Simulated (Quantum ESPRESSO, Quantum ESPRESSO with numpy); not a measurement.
# CdS (Hawleyite): band edges against volume, part 2 of 2

How do the gap and the masses of CdS (Hawleyite) follow its volume? The cell was relaxed beforehand at this level; its volume lies 3.5 % under that of the starting entry.

Quantum ESPRESSO 7.5; DFT LDA, scalar-relativistic, plane waves, GBRV ultrasoft pseudopotentials.

So far, gap (eV): step 4 (band edges, V/V0 = 1) 0.901; step 8 (cell volume +2.0 %) 0.861; step 10 (cell volume -4.0 %) 0.982; step 12 (cell volume +4.0 %) 0.821; step 14 (cell volume -6.0 %) 1.02.

**16. Band edges, V/V0 = 1.06**

File bands.in:

```
 &control
  verbosity = 'high'
    calculation='bands',
    prefix='x',
    outdir='./tmp',
    pseudo_dir='./pseudo',
 /
 &system
  nbnd = 17
    ibrav=0,
    nat=2,
    ntyp=2,
    ecutwfc=40.0,
    ecutrho=240.0,
    occupations='smearing',
    smearing='gaussian',
    degauss=0.001,
 /
 &electrons
  diago_full_acc = .true.
  diago_thr_init = 1.0d-9
    conv_thr=1.0d-10,
    mixing_beta=0.7,
    electron_maxstep=100,
 /
ATOMIC_SPECIES
 Cd    112.4140  Cd.upf
 S      32.0600  S.upf
CELL_PARAMETERS angstrom
     0.000000000    2.938685982    2.938685982
     2.938685982    0.000000000    2.938685982
     2.938685982    2.938685982    0.000000000
ATOMIC_POSITIONS crystal
 Cd     0.000000000   0.000000000   0.000000000
 S      0.750000000   0.750000000   0.750000000
K_POINTS crystal
 106
   0.000000000  0.000000000  0.000000000 1
   0.000000000  0.003741651  0.003741651 1
   0.003741651  0.000000000  0.003741651 1
   0.003741651  0.003741651  0.000000000 1
   0.002645747  0.002645747  0.005291494 1
  -0.002645747  0.002645747  0.000000000 1
   0.002645747  0.005291494  0.002645747 1
  -0.002645747  0.000000000  0.002645747 1
      [... 98 more points cut here ...]
```

The run is started by

```console
$ OMP_NUM_THREADS=1 mpirun -n 4 pw.x -nk 4 -in bands.in > bands.out
```

Wall time 9.4 s (4 MPI ranks of Arm Neoverse V2, shared host); peak memory 0.18 GiB.

Principal masses from central differences at 0.008 and 0.03 1/Å; none where several bands meet, where no mass tensor could be fitted or where the gap at the point is too small for a parabola; 0.04 and 0.08 1/Å away from Γ, extrapolated to zero step, since the plane-wave count jumps with k. Band extrema:

```csv
band,point,k1,k2,k3,valleys in the zone,degeneracy,E - E_VBM (eV),direct gap there (eV),m1 (m_e),m2 (m_e),m3 (m_e),DOS mass of one valley (m_e),conductivity mass (m_e),non-parabolicity (1/eV)
conduction,Γ,0,0,0,1,1,0.7818,0.7818,0.0907,0.0907,0.0907,0.0907,0.0907,1.2
valence,Γ,0,0,0,1,3,0,0.7818,-,-,-,-,-,-
```

The gap is 0.782 eV, -119 meV against the first member of the series.

**17. Cell, V/V0 = 0.91**

The cell differs from the one that the last finished run ended in (a 4.156 → 3.950 Å, b 4.156 → 3.950 Å, c 4.156 → 3.950 Å).

File scf.in:

```
 &control
    calculation='scf',
    prefix='x',
    outdir='./tmp',
    pseudo_dir='./pseudo',
    tprnfor=.true.,
    tstress=.true.,
 /
 &system
    ibrav=0,
    nat=2,
    ntyp=2,
    ecutwfc=40.0,
    ecutrho=240.0,
    occupations='smearing',
    smearing='gaussian',
    degauss=0.001,
 /
 &electrons
    conv_thr=1.0d-10,
    mixing_beta=0.7,
    electron_maxstep=100,
 /
ATOMIC_SPECIES
 Cd    112.4140  Cd.upf
 S      32.0600  S.upf
CELL_PARAMETERS angstrom
     0.000000000    2.792961979    2.792961979
     2.792961979    0.000000000    2.792961979
     2.792961979    2.792961979    0.000000000
ATOMIC_POSITIONS crystal
 Cd     0.000000000   0.000000000   0.000000000
 S      0.750000000   0.750000000   0.750000000
K_POINTS automatic
 6 6 6 0 0 0
```

The run is started by

```console
$ OMP_NUM_THREADS=1 mpirun -n 4 pw.x -nk 4 -in scf.in > scf.out
```

It took 2.6 s on 4 MPI ranks; peak memory 0.18 GiB; 9.9 s of CPU time.

The pressure is 7.92 GPa.

The run ends at a pressure of 7.92 GPa.

**18. Band edges, V/V0 = 0.91**

File bands.in:

```
 &control
  verbosity = 'high'
    calculation='bands',
    prefix='x',
    outdir='./tmp',
    pseudo_dir='./pseudo',
 /
 &system
  nbnd = 17
    ibrav=0,
    nat=2,
    ntyp=2,
    ecutwfc=40.0,
    ecutrho=240.0,
    occupations='smearing',
    smearing='gaussian',
    degauss=0.001,
 /
 &electrons
  diago_full_acc = .true.
  diago_thr_init = 1.0d-9
    conv_thr=1.0d-10,
    mixing_beta=0.7,
    electron_maxstep=100,
 /
ATOMIC_SPECIES
 Cd    112.4140  Cd.upf
 S      32.0600  S.upf
CELL_PARAMETERS angstrom
     0.000000000    2.792961979    2.792961979
     2.792961979    0.000000000    2.792961979
     2.792961979    2.792961979    0.000000000
ATOMIC_POSITIONS crystal
 Cd     0.000000000   0.000000000   0.000000000
 S      0.750000000   0.750000000   0.750000000
K_POINTS crystal
 106
   0.000000000  0.000000000  0.000000000 1
   0.000000000  0.003556110  0.003556110 1
   0.003556110  0.000000000  0.003556110 1
   0.003556110  0.003556110  0.000000000 1
   0.002514549  0.002514549  0.005029098 1
  -0.002514549  0.002514549  0.000000000 1
   0.002514549  0.005029098  0.002514549 1
  -0.002514549  0.000000000  0.002514549 1
      [... 98 more points cut here ...]
```

The run is started by

```console
$ OMP_NUM_THREADS=1 mpirun -n 4 pw.x -nk 4 -in bands.in > bands.out
```

It took 9.1 s on 4 MPI ranks; peak memory 0.18 GiB; 36 s of CPU time.

Principal masses from central differences at 0.008 and 0.03 1/Å; none where several bands meet, where no mass tensor could be fitted or where the gap at the point is too small for a parabola; 0.04 and 0.08 1/Å away from Γ, extrapolated to zero step, since the plane-wave count jumps with k. Band extrema:

```csv
band,point,k1,k2,k3,valleys in the zone,degeneracy,E - E_VBM (eV),direct gap there (eV),m1 (m_e),m2 (m_e),m3 (m_e),DOS mass of one valley (m_e),conductivity mass (m_e),non-parabolicity (1/eV)
conduction,Γ,0,0,0,1,1,1.081,1.081,0.116,0.116,0.116,0.116,0.116,0.94
valence,Γ,0,0,0,1,3,0,1.081,-,-,-,-,-,-
```

The gap is 1.081 eV, +180 meV against the first member of the series.

**19. Cell, V/V0 = 0.88**

The cell differs from the one that the last finished run ended in (a 3.950 → 3.906 Å, b 3.950 → 3.906 Å, c 3.950 → 3.906 Å).

scf.in, as its differences from that of step 17:

```diff
@@ -27,5 +27,5 @@
 CELL_PARAMETERS angstrom
-     0.000000000    2.792961979    2.792961979
-     2.792961979    0.000000000    2.792961979
-     2.792961979    2.792961979    0.000000000
+     0.000000000    2.761926500    2.761926500
+     2.761926500    0.000000000    2.761926500
+     2.761926500    2.761926500    0.000000000
 ATOMIC_POSITIONS crystal
```

The run is started by

```console
$ OMP_NUM_THREADS=1 mpirun -n 4 pw.x -nk 4 -in scf.in > scf.out
```

Elapsed: 3 s, on 4 MPI ranks; peak memory 0.18 GiB.

The pressure is 11.64 GPa.

The run ends at a pressure of 11.64 GPa.

**20. Band edges, V/V0 = 0.88**

File bands.in:

```
 &control
  verbosity = 'high'
    calculation='bands',
    prefix='x',
    outdir='./tmp',
    pseudo_dir='./pseudo',
 /
 &system
  nbnd = 17
    ibrav=0,
    nat=2,
    ntyp=2,
    ecutwfc=40.0,
    ecutrho=240.0,
    occupations='smearing',
    smearing='gaussian',
    degauss=0.001,
 /
 &electrons
  diago_full_acc = .true.
  diago_thr_init = 1.0d-9
    conv_thr=1.0d-10,
    mixing_beta=0.7,
    electron_maxstep=100,
 /
ATOMIC_SPECIES
 Cd    112.4140  Cd.upf
 S      32.0600  S.upf
CELL_PARAMETERS angstrom
     0.000000000    2.761926500    2.761926500
     2.761926500    0.000000000    2.761926500
     2.761926500    2.761926500    0.000000000
ATOMIC_POSITIONS crystal
 Cd     0.000000000   0.000000000   0.000000000
 S      0.750000000   0.750000000   0.750000000
K_POINTS crystal
 106
   0.000000000  0.000000000  0.000000000 1
   0.000000000  0.003516594  0.003516594 1
   0.003516594  0.000000000  0.003516594 1
   0.003516594  0.003516594  0.000000000 1
   0.002486607  0.002486607  0.004973215 1
  -0.002486607  0.002486607  0.000000000 1
   0.002486607  0.004973215  0.002486607 1
  -0.002486607  0.000000000  0.002486607 1
      [... 98 more points cut here ...]
```

The run is started by

```console
$ OMP_NUM_THREADS=1 mpirun -n 4 pw.x -nk 4 -in bands.in > bands.out
```

Run time: 11 s. Hardware: 4 MPI ranks; peak memory 0.18 GiB.

Principal masses from central differences at 0.008 and 0.03 1/Å; none where several bands meet, where no mass tensor could be fitted or where the gap at the point is too small for a parabola; 0.04 and 0.08 1/Å away from Γ, extrapolated to zero step, since the plane-wave count jumps with k. Band extrema:

```
      band  point  k1  k2  k3  valleys in the zone  degeneracy  E - E_VBM (eV)  direct gap there (eV)  m1 (m_e)  m2 (m_e)  m3 (m_e)  DOS mass of one valley (m_e)  conductivity mass (m_e)  non-parabolicity (1/eV)
conduction      Γ   0   0   0                    1           1            1.14                   1.14      0.12      0.12      0.12                          0.12                     0.12                      0.9
   valence      Γ   0   0   0                    1           3               0                   1.14         -         -         -                             -                        -                        -
```

The gap is 1.140 eV, +239 meV against the first member of the series.

**21. The series**

This step: DFT LDA, scalar-relativistic, plane waves, GBRV ultrasoft pseudopotentials (Quantum ESPRESSO with numpy post-processing).

Volume imposed; symmetry fixes shape and sites; hole masses are thermal values and scatter by a few per cent. Series, by row:

| V/V0 | strain of the first free axis | strain of the second free axis | pressure (GPa) | volume (Å³/atom) | gap (eV) | VBM | CBM | electron conductivity mass (m_e) | hole conductivity mass (m_e) |
| --- | --- | --- | --- | --- | --- | --- | --- | --- | --- |
| 0.88 | - | - | 11.64 | 21.07 | 1.14 | Γ | Γ | 0.12 | 0.683 |
| 0.91 | - | - | 7.92 | 21.79 | 1.081 | Γ | Γ | 0.116 | 0.733 |
| 0.94 | - | - | 4.79 | 22.5 | 1.022 | Γ | Γ | 0.111 | 0.76 |
| 0.96 | - | - | 2.98 | 22.98 | 0.9815 | Γ | Γ | 0.107 | 0.783 |
| 0.98 | - | - | 1.35 | 23.46 | 0.9413 | Γ | Γ | 0.104 | 0.803 |
| 1 | - | - | -0.09 | 23.94 | 0.9012 | Γ | Γ | 0.101 | 0.822 |
| 1.02 | - | - | -1.39 | 24.42 | 0.8611 | Γ | Γ | 0.0974 | 0.841 |
| 1.04 | - | - | -2.54 | 24.9 | 0.8213 | Γ | Γ | 0.094 | 0.862 |
| 1.06 | - | - | -3.57 | 25.38 | 0.7818 | Γ | Γ | 0.0907 | 0.882 |

**22. Outcome**

| Quantity | Value |
| --- | --- |
| V/V0 = 0.88 | gap 1.140 eV, electron conductivity mass 0.12 mₑ, pressure 11.6 GPa |
| V/V0 = 0.91 | gap 1.081 eV, electron conductivity mass 0.116 mₑ, pressure 7.9 GPa |
| V/V0 = 0.94 | gap 1.022 eV, electron conductivity mass 0.111 mₑ, pressure 4.8 GPa |
| V/V0 = 0.96 | gap 0.982 eV, electron conductivity mass 0.107 mₑ, pressure 3.0 GPa |
| V/V0 = 0.98 | gap 0.941 eV, electron conductivity mass 0.104 mₑ, pressure 1.4 GPa |
| V/V0 = 1 | gap 0.901 eV, electron conductivity mass 0.101 mₑ, pressure -0.1 GPa |
| V/V0 = 1.02 | gap 0.861 eV, electron conductivity mass 0.0974 mₑ, pressure -1.4 GPa |
| V/V0 = 1.04 | gap 0.821 eV, electron conductivity mass 0.094 mₑ, pressure -2.5 GPa |
| V/V0 = 1.06 | gap 0.782 eV, electron conductivity mass 0.0907 mₑ, pressure -3.6 GPa |

What this shows: A parabola through the 5 volumes nearest rest with the conduction minimum at Γ gives dE_g/dlnV = -2.00 eV at V/V0 = 1, and the pressures give a bulk modulus of 69 GPa there, so the gap moves by 29 meV/GPa. The structure type is kept, and no dislocations or phase changes relieve the strain. Masses in the series are curvatures where the edge is a single band and thermal averages where it is degenerate or crowded, so they are not all alike in kind. Semilocal functionals usually give gaps that are too small, and light masses that are too light along with them. Spin–orbit coupling is left out, which can shift and split bands of the heavier elements.

[Launcher and loader lines and one remark on files are left out of these logs.]

[Logs are printed without paths, hosts, clocks, repeated set-up lines and the standing remarks that a program may print on its own settings, such as how far it seeks lower states.]

[Hosts, paths, dates, database ids (printed as entryN), source tags and the programs' standing remarks are cut or masked in the printed files.]
